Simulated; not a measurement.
# Mg_Cd in MgCdC2O6 (R-3), charge +1

How does the lattice of MgCdC2O6 (R-3) respond to Mg_Cd at charge +1, and which states lie at the filling edge? The model is a cell of 80 host atoms with 1 Cd taken out and 1 Mg put in.

Main program and level: unnamed code; plane-wave PAW DFT, PBEsol; relaxation and single points of a defect supercell at fixed charge in a uniform background.

### 1. Starting point

The cell holds 80 atoms: 9 Mg, 7 Cd, 16 C and 48 O. Cell: a = 11.723 Å, b = 11.723 Å, c = 11.723 Å, α = 48.3°, β = 48.3°, γ = 48.3°. It derives from MgCdC2O6 (space group R-3). Nearest the centre at fractional (0.500, 0.500, 0.500): Mg72 at 0.00 Å, O40 at 2.31 Å, O59 at 2.31 Å, O26 at 2.31 Å, O47 at 2.31 Å, O15 at 2.31 Å, O68 at 2.31 Å, C44 at 3.09 Å. The cell carries charge +1.

Known beforehand: the electronic dielectric constant, (3.41, 3.41, 2.62), and the static one, (8.69, 8.69, 7.25), computed on the host (DFPT, PBEsol).

The cell's shortest repeat is 9.6 Å.

Spin is on, and the cell's moment is fixed at 1 μB.

### 2. Relaxing the atoms, PBEsol

Each atom starts 0.05 Å or so off its site in a random direction: a symmetric start keeps its symmetry, and would miss off-centre moves and Jahn–Teller distortions. Forces are taken at one point at (¼, ¼, ¼). The cell holds 1 electron fewer than the neutral one, with a uniform background that keeps it neutral on the whole. The electron count is odd, so at least one spin is unpaired; this run locks the moment at 1 μB.

Contents of qp1_M1.relax/input.yaml:

```yaml
crystal:
  lattice:
    - [4.79420872, 2.76793773, 10.33358203]
    - [-4.79420872, 2.76793773, 10.33358203]
    - [0.0, -5.53587536, 10.33358206]
  atoms:
    - { symbol: Mg, position: [0.25, 0.25, 0.25] }
    - { symbol: Cd, position: [0.0, 0.0, 0.0] }
    - { symbol: C, position: [0.12257724, 0.12257724, 0.12257724] }
    - { symbol: C, position: [0.37742276, 0.37742276, 0.37742276] }
    - { symbol: O, position: [0.24990548, 0.48207437, 0.13630137] }
    - { symbol: O, position: [0.48207437, 0.13630137, 0.24990548] }
    - { symbol: O, position: [0.13630137, 0.24990548, 0.48207437] }
    - { symbol: O, position: [0.25009452, 0.01792563, 0.36369863] }
    - { symbol: O, position: [0.01792563, 0.36369863, 0.25009452] }
    - { symbol: O, position: [0.36369863, 0.25009452, 0.01792563] }
    - { symbol: Mg, position: [0.25, 0.25, 0.75] }
    - { symbol: Cd, position: [0.0, 0.0, 0.5] }
    - { symbol: C, position: [0.12257724, 0.12257724, 0.62257724] }
    - { symbol: C, position: [0.37742276, 0.37742276, 0.87742276] }
    - { symbol: O, position: [0.24990548, 0.48207437, 0.63630137] }
    - { symbol: O, position: [0.48207437, 0.13630137, 0.74990548] }
    - { symbol: O, position: [0.13630137, 0.24990548, 0.98207437] }
    - { symbol: O, position: [0.25009452, 0.01792563, 0.86369863] }
    - { symbol: O, position: [0.01792563, 0.36369863, 0.75009452] }
    - { symbol: O, position: [0.36369863, 0.25009452, 0.51792563] }
    - { symbol: Mg, position: [0.25, 0.75, 0.25] }
    - { symbol: Cd, position: [0.0, 0.5, 0.0] }
    - { symbol: C, position: [0.12257724, 0.62257724, 0.12257724] }
    - { symbol: C, position: [0.37742276, 0.87742276, 0.37742276] }
    - { symbol: O, position: [0.24990548, 0.98207437, 0.13630137] }
    - { symbol: O, position: [0.48207437, 0.63630137, 0.24990548] }
    - { symbol: O, position: [0.13630137, 0.74990548, 0.48207437] }
    - { symbol: O, position: [0.25009452, 0.51792563, 0.36369863] }
    - { symbol: O, position: [0.01792563, 0.86369863, 0.25009452] }
    - { symbol: O, position: [0.36369863, 0.75009452, 0.01792563] }
    - { symbol: Mg, position: [0.25, 0.75, 0.75] }
    - { symbol: Cd, position: [0.0, 0.5, 0.5] }
    - { symbol: C, position: [0.12257724, 0.62257724, 0.62257724] }
    - { symbol: C, position: [0.37742276, 0.87742276, 0.87742276] }
    - { symbol: O, position: [0.24990548, 0.98207437, 0.63630137] }
    - { symbol: O, position: [0.48207437, 0.63630137, 0.74990548] }
    - { symbol: O, position: [0.13630137, 0.74990548, 0.98207437] }
    - { symbol: O, position: [0.25009452, 0.51792563, 0.86369863] }
    - { symbol: O, position: [0.01792563, 0.86369863, 0.75009452] }
    - { symbol: O, position: [0.36369863, 0.75009452, 0.51792563] }
    - { symbol: Mg, position: [0.75, 0.25, 0.25] }
    - { symbol: Cd, position: [0.5, 0.0, 0.0] }
    - { symbol: C, position: [0.62257724, 0.12257724, 0.12257724] }
    - { symbol: C, position: [0.87742276, 0.37742276, 0.37742276] }
    - { symbol: O, position: [0.74990548, 0.48207437, 0.13630137] }
    - { symbol: O, position: [0.98207437, 0.13630137, 0.24990548] }
    - { symbol: O, position: [0.63630137, 0.24990548, 0.48207437] }
    - { symbol: O, position: [0.75009452, 0.01792563, 0.36369863] }
    - { symbol: O, position: [0.51792563, 0.36369863, 0.25009452] }
    - { symbol: O, position: [0.86369863, 0.25009452, 0.01792563] }
    - { symbol: Mg, position: [0.75, 0.25, 0.75] }
    - { symbol: Cd, position: [0.5, 0.0, 0.5] }
    - { symbol: C, position: [0.62257724, 0.12257724, 0.62257724] }
    - { symbol: C, position: [0.87742276, 0.37742276, 0.87742276] }
    - { symbol: O, position: [0.74990548, 0.48207437, 0.63630137] }
    - { symbol: O, position: [0.98207437, 0.13630137, 0.74990548] }
    - { symbol: O, position: [0.63630137, 0.24990548, 0.98207437] }
    - { symbol: O, position: [0.75009452, 0.01792563, 0.86369863] }
    - { symbol: O, position: [0.51792563, 0.36369863, 0.75009452] }
    - { symbol: O, position: [0.86369863, 0.25009452, 0.51792563] }
    - { symbol: Mg, position: [0.75, 0.75, 0.25] }
    - { symbol: Cd, position: [0.5, 0.5, 0.0] }
    - { symbol: C, position: [0.62257724, 0.62257724, 0.12257724] }
    - { symbol: C, position: [0.87742276, 0.87742276, 0.37742276] }
    - { symbol: O, position: [0.74990548, 0.98207437, 0.13630137] }
    - { symbol: O, position: [0.98207437, 0.63630137, 0.24990548] }
    - { symbol: O, position: [0.63630137, 0.74990548, 0.48207437] }
    - { symbol: O, position: [0.75009452, 0.51792563, 0.36369863] }
    - { symbol: O, position: [0.51792563, 0.86369863, 0.25009452] }
    - { symbol: O, position: [0.86369863, 0.75009452, 0.01792563] }
    - { symbol: Mg, position: [0.75, 0.75, 0.75] }
    - { symbol: Mg, position: [0.5, 0.5, 0.5] }
    - { symbol: C, position: [0.62257724, 0.62257724, 0.62257724] }
    - { symbol: C, position: [0.87742276, 0.87742276, 0.87742276] }
    - { symbol: O, position: [0.74990548, 0.98207437, 0.63630137] }
    - { symbol: O, position: [0.98207437, 0.63630137, 0.74990548] }
    - { symbol: O, position: [0.63630137, 0.74990548, 0.98207437] }
    - { symbol: O, position: [0.75009452, 0.51792563, 0.86369863] }
    - { symbol: O, position: [0.51792563, 0.86369863, 0.75009452] }
    - { symbol: O, position: [0.86369863, 0.75009452, 0.51792563] }
  host:
    repeats: [2, 2, 2]
    atoms:
      - { symbol: Mg, position: [0.5, 0.5, 0.5] }
      - { symbol: Cd, position: [0.0, 0.0, 0.0] }
      # ... 8 more atoms of the perfect host
total_charge: 1
basis:
  ecutwfc: 420
  xc_grid: 2
hamiltonian:
  xc: pbesol
kpoints:
  mp_grid: { grid: [1, 1, 1], shift: [0.25, 0.25, 0.25] }
magnetization:
  spin_polarized: true
  initial_magnetization: 1
  spin_locking: { lock_magnetization: hard }
scf:
  occupations: { method: fixed }
  max_iter: 60
output:
  forces: true
  charged_corrections:
    epsilon: [3.41, 3.41, 2.62]
    static_epsilon: [8.69, 8.69, 7.25]
    defect_position: [0.5, 0.5, 0.5]
relax:
  f_tol: 0.02
  max_steps: 80
  random_displacement: { amplitude: 0.05, seed: 528 }
checkpoint:
  write: "../qp1_M1.relax.run"
  compress: false
  write_wavefunctions: true
  write_every: 100000
```

Run with:

```console
> dft run input.yaml --threads 4 --pin off --max-ram 7536MiB --backend cpu --events-out ev --progress --plain --runs-dir out
```

Numbers of over 12 decimals in the logs are rounded to 6 here.

The log of the run:

```text
[... repeated set-up lines and file paths are left out, and long positions are rounded to six places ...]
Engine: dft, x86_64-unknown-linux-gnu
Pseudopotentials: kind: paw
Pseudopotential: Mg, paw, valence charge 10, recommended cutoff 420 eV (normal), Mg.paw
Pseudopotential: Cd, paw, valence charge 20, recommended cutoff 420 eV (normal), Cd.paw
Pseudopotential: C, paw, valence charge 4, recommended cutoff 420 eV (normal), C.paw
Pseudopotential: O, paw, valence charge 6, recommended cutoff 420 eV (normal), O.paw
Functional definition: PBEsol
  exchange = pbesol_x
  correlation = pbesol_c
Crystal: 80 atoms, lattice volume = 822.764 Å³
Basis set: ecut = 420 eV, 15995 PW (Γ), exchange–correlation on 160×160×160 points (8 copies of the dense FFT grid, shifted against one another)
Bands: 371, of which v1, the nominal top of the filled ones, is band 291 counted from 1 (290 counted from 0)
Symmetry: 1 space group operations
k-points: 1
Non-local potential: Mg, projectors of the file, l = 0: 3, l = 1: 2, l = 2: 1
Non-local potential: Cd, projectors of the file, l = 0: 3, l = 1: 2, l = 2: 2, l = 3: 1
Non-local potential: C, projectors of the file, l = 0: 2, l = 1: 2, l = 2: 1
Non-local potential: O, projectors of the file, l = 0: 2, l = 1: 2, l = 2: 1
PAW form: soft (Blöchl's): semilocal exchange-correlation on the pseudo side does not see the compensation charge
PAW frozen core: Mg, regenerated for the run's functional, and the local potential with it (the file was generated under x = pbe(κ = 0.804, μ = 0.219515), c = pbe(β = 0.066725))
PAW frozen core: Cd, regenerated for the run's functional, and the local potential with it (the file was generated under x = pbe(κ = 0.804, μ = 0.219515), c = pbe(β = 0.066725))
PAW frozen core: C, regenerated for the run's functional, and the local potential with it (the file was generated under x = pbe(κ = 0.804, μ = 0.219515), c = pbe(β = 0.066725))
PAW frozen core: O, regenerated for the run's functional, and the local potential with it (the file was generated under x = pbe(κ = 0.804, μ = 0.219515), c = pbe(β = 0.066725))
PAW one-centre angular grid: Mg, 110 points (default); XC on 64 Gauss nodes
PAW one-centre angular grid: Cd, 590 points (default); XC on 64 Gauss nodes
PAW one-centre angular grid: C, 110 points (default); XC on 64 Gauss nodes
PAW one-centre angular grid: O, 110 points (default); XC on 64 Gauss nodes
Initial density: superposition of atomic densities (chi_scale 0.1, normalization cell, long waves kept (reshape's long-wave potential 0.36 eV rms))
Starting moments: Σ|m| = 1 μB on 80 of 80 sites
Initial wavefunctions: pseudopotential atomic-orbital guess
Functional: x = pbesol(κ = 0.804, μ = 0.123457), c = pbesol(β = 0.046)
[...]
Free energy (F): -105392.013158 eV
Harris-Foulkes:  -105392.013160 eV  (|F-HF|=1.61e-6)
Internal energy: -105392.013158 eV  (E = F + TS)
E sigma→0 (E₀):  -105392.013158 eV
Fermi energy:    6.184340 (↑ 6.149570, ↓ 6.184340) eV
--- Per-component energies (eV) ---
  E_band       = -7240.311142
  E_kinetic    = 14074.945304
  E_local      = -56681.615613  (includes V_loc(G=0)·N_el)
  E_nonlocal   = 3900.506050
  E_hartree    = 22311.241415
  E_xc         = -5703.015299
  E_vxc        = -7260.671086  (∫ρ·V_xc dr)
  E_paw        = -39506.856921  (= ΣΔE_a)
  E_vpaw       = -5896.086223  (= ΣTr[D̂ρ^β])
  E_aug_tail   = 0.119719  (compensation charges beyond the density's cutoff)
  E_ewald      = -43792.292719
  E_core_change = 4.954906  (= ΣΔE_core)
  E_smearing   = -0.000000  (= −TS)
  E_closure    = -0.000000  (closes the sum)
  E_deformation_potential = 14.250549  (in the stress; not in F)
  Σ components = -105392.013158   (vs F -105392.013158, Δ=0.00e0)
--- Forces (eV/Å), atoms counted from 1 ---
  atom   1  Mg    -0.02164209    -0.05363880     0.00731387
  atom   2  Cd    -0.05792222    -0.01940133    -0.01357079
  [... 12 atoms left out ...]
  atom  15  O      0.04780725    -0.14765649    -0.01148488
  [... 10 atoms left out ...]
  atom  26  O     -0.09829529    -0.02032746     0.01070253
  [... 6 atoms left out ...]
  atom  33  C     -0.08697684     0.04286397     0.00629628
  [... 6 atoms left out ...]
  atom  40  O     -0.05863472    -0.02665045     0.01152973
  [... 3 atoms left out ...]
  atom  44  C      0.00035020     0.01962769     0.03551278
  [... 2 atoms left out ...]
  atom  47  O     -0.00283598    -0.02903770     0.00453067
  [... 5 atoms left out ...]
  atom  53  C      0.00109246     0.13730717     0.01265808
  [... 5 atoms left out ...]
  atom  59  O      0.06784097    -0.01423559    -0.03615925
  [... 8 atoms left out ...]
  atom  68  O      0.02735149     0.07411439    -0.03548363
  [... 3 atoms left out ...]
  atom  72  Mg     0.02616966     0.04157399    -0.00459154
  [... 8 atoms left out ...]
  max |Σ_I F_I| component: 4.58e-4 eV/Å
--- Charged-cell corrections in eV (Makov–Payne, q = +1.000 e, ε = [8.690, 8.690, 7.250]) ---
  F (periodic)     = -105392.013158  (uncorrected; the corrections below are reported, never added to it)
  E_corr1          = +0.263732  (monopole, q²α_M/2ε̄L, of the cell on which ε is isotropic)
  F Makov-Payne    = -105391.749426  (F + E_corr1; no measured alignment; for a localised charge, not one spread in a band: unchecked)
  no potential alignment in this run, which stands beside a crystal: run the host's input off dft write-host-input, and read the two finished runs by dft place-levels (neither reads a slab, a wire or a sheet, whose cell leaves a vacuum)
--- Band table (eV) ---
  k-point 0 ↑: bands = ["-93.6928", "-93.6925", "-93.6802", "-93.6749", [... 363 left out ...] "18.6100", "18.6660", "18.6924", "18.7446"]
  k-point 0 ↓: bands = ["-93.6854", "-93.6854", "-93.6722", "-93.6639", [... 363 left out ...] "18.6151", "18.6735", "18.6995", "18.7571"]
End of that report.
Error: did not converge after 60 iterations: dr2 = 5.32e-2 (threshold 2.76e-6), under the density mixer `msr1`, which `scf.mixing.algorithm: auto` chose by the deck's other keys (type `scf.mixing.algorithm: msr1` to keep it); [...]
[key lines of the parts left out:]
Magnetization: 1.0000 μB (291.0000 up, 290.0000 down)
```

It took 4.3 min on 4 threads of Intel Xeon 6975P-C (Granite Rapids), shared host; peak memory 3.1 GiB.

The run stopped without converging, so none of its numbers is a property of the system.

The program's message: “Error: did not converge after 60 iterations: dr2 = 5.32e-2 (threshold 2.76e-6), under the density mixer `msr1`, which `scf.mixing.algorithm: auto` chose by the deck's other keys (type `scf.mixing.algo …”

[end of part 1 of 3]

[Logs are printed without paths, hosts, clocks, repeated set-up lines and the standing remarks that a program may print on its own settings, such as how far it seeks lower states.]

[Hosts, paths, dates, database ids (printed as entryN), source tags and the programs' standing remarks are cut or masked in the printed files.]

[A defect's name tells the site on which it was built; relaxed atoms can leave that site.]

[For some hosts the program warned that the k-mesh of the response run may be too coarse for force constants and the static dielectric constant; such warnings are not shown here.]
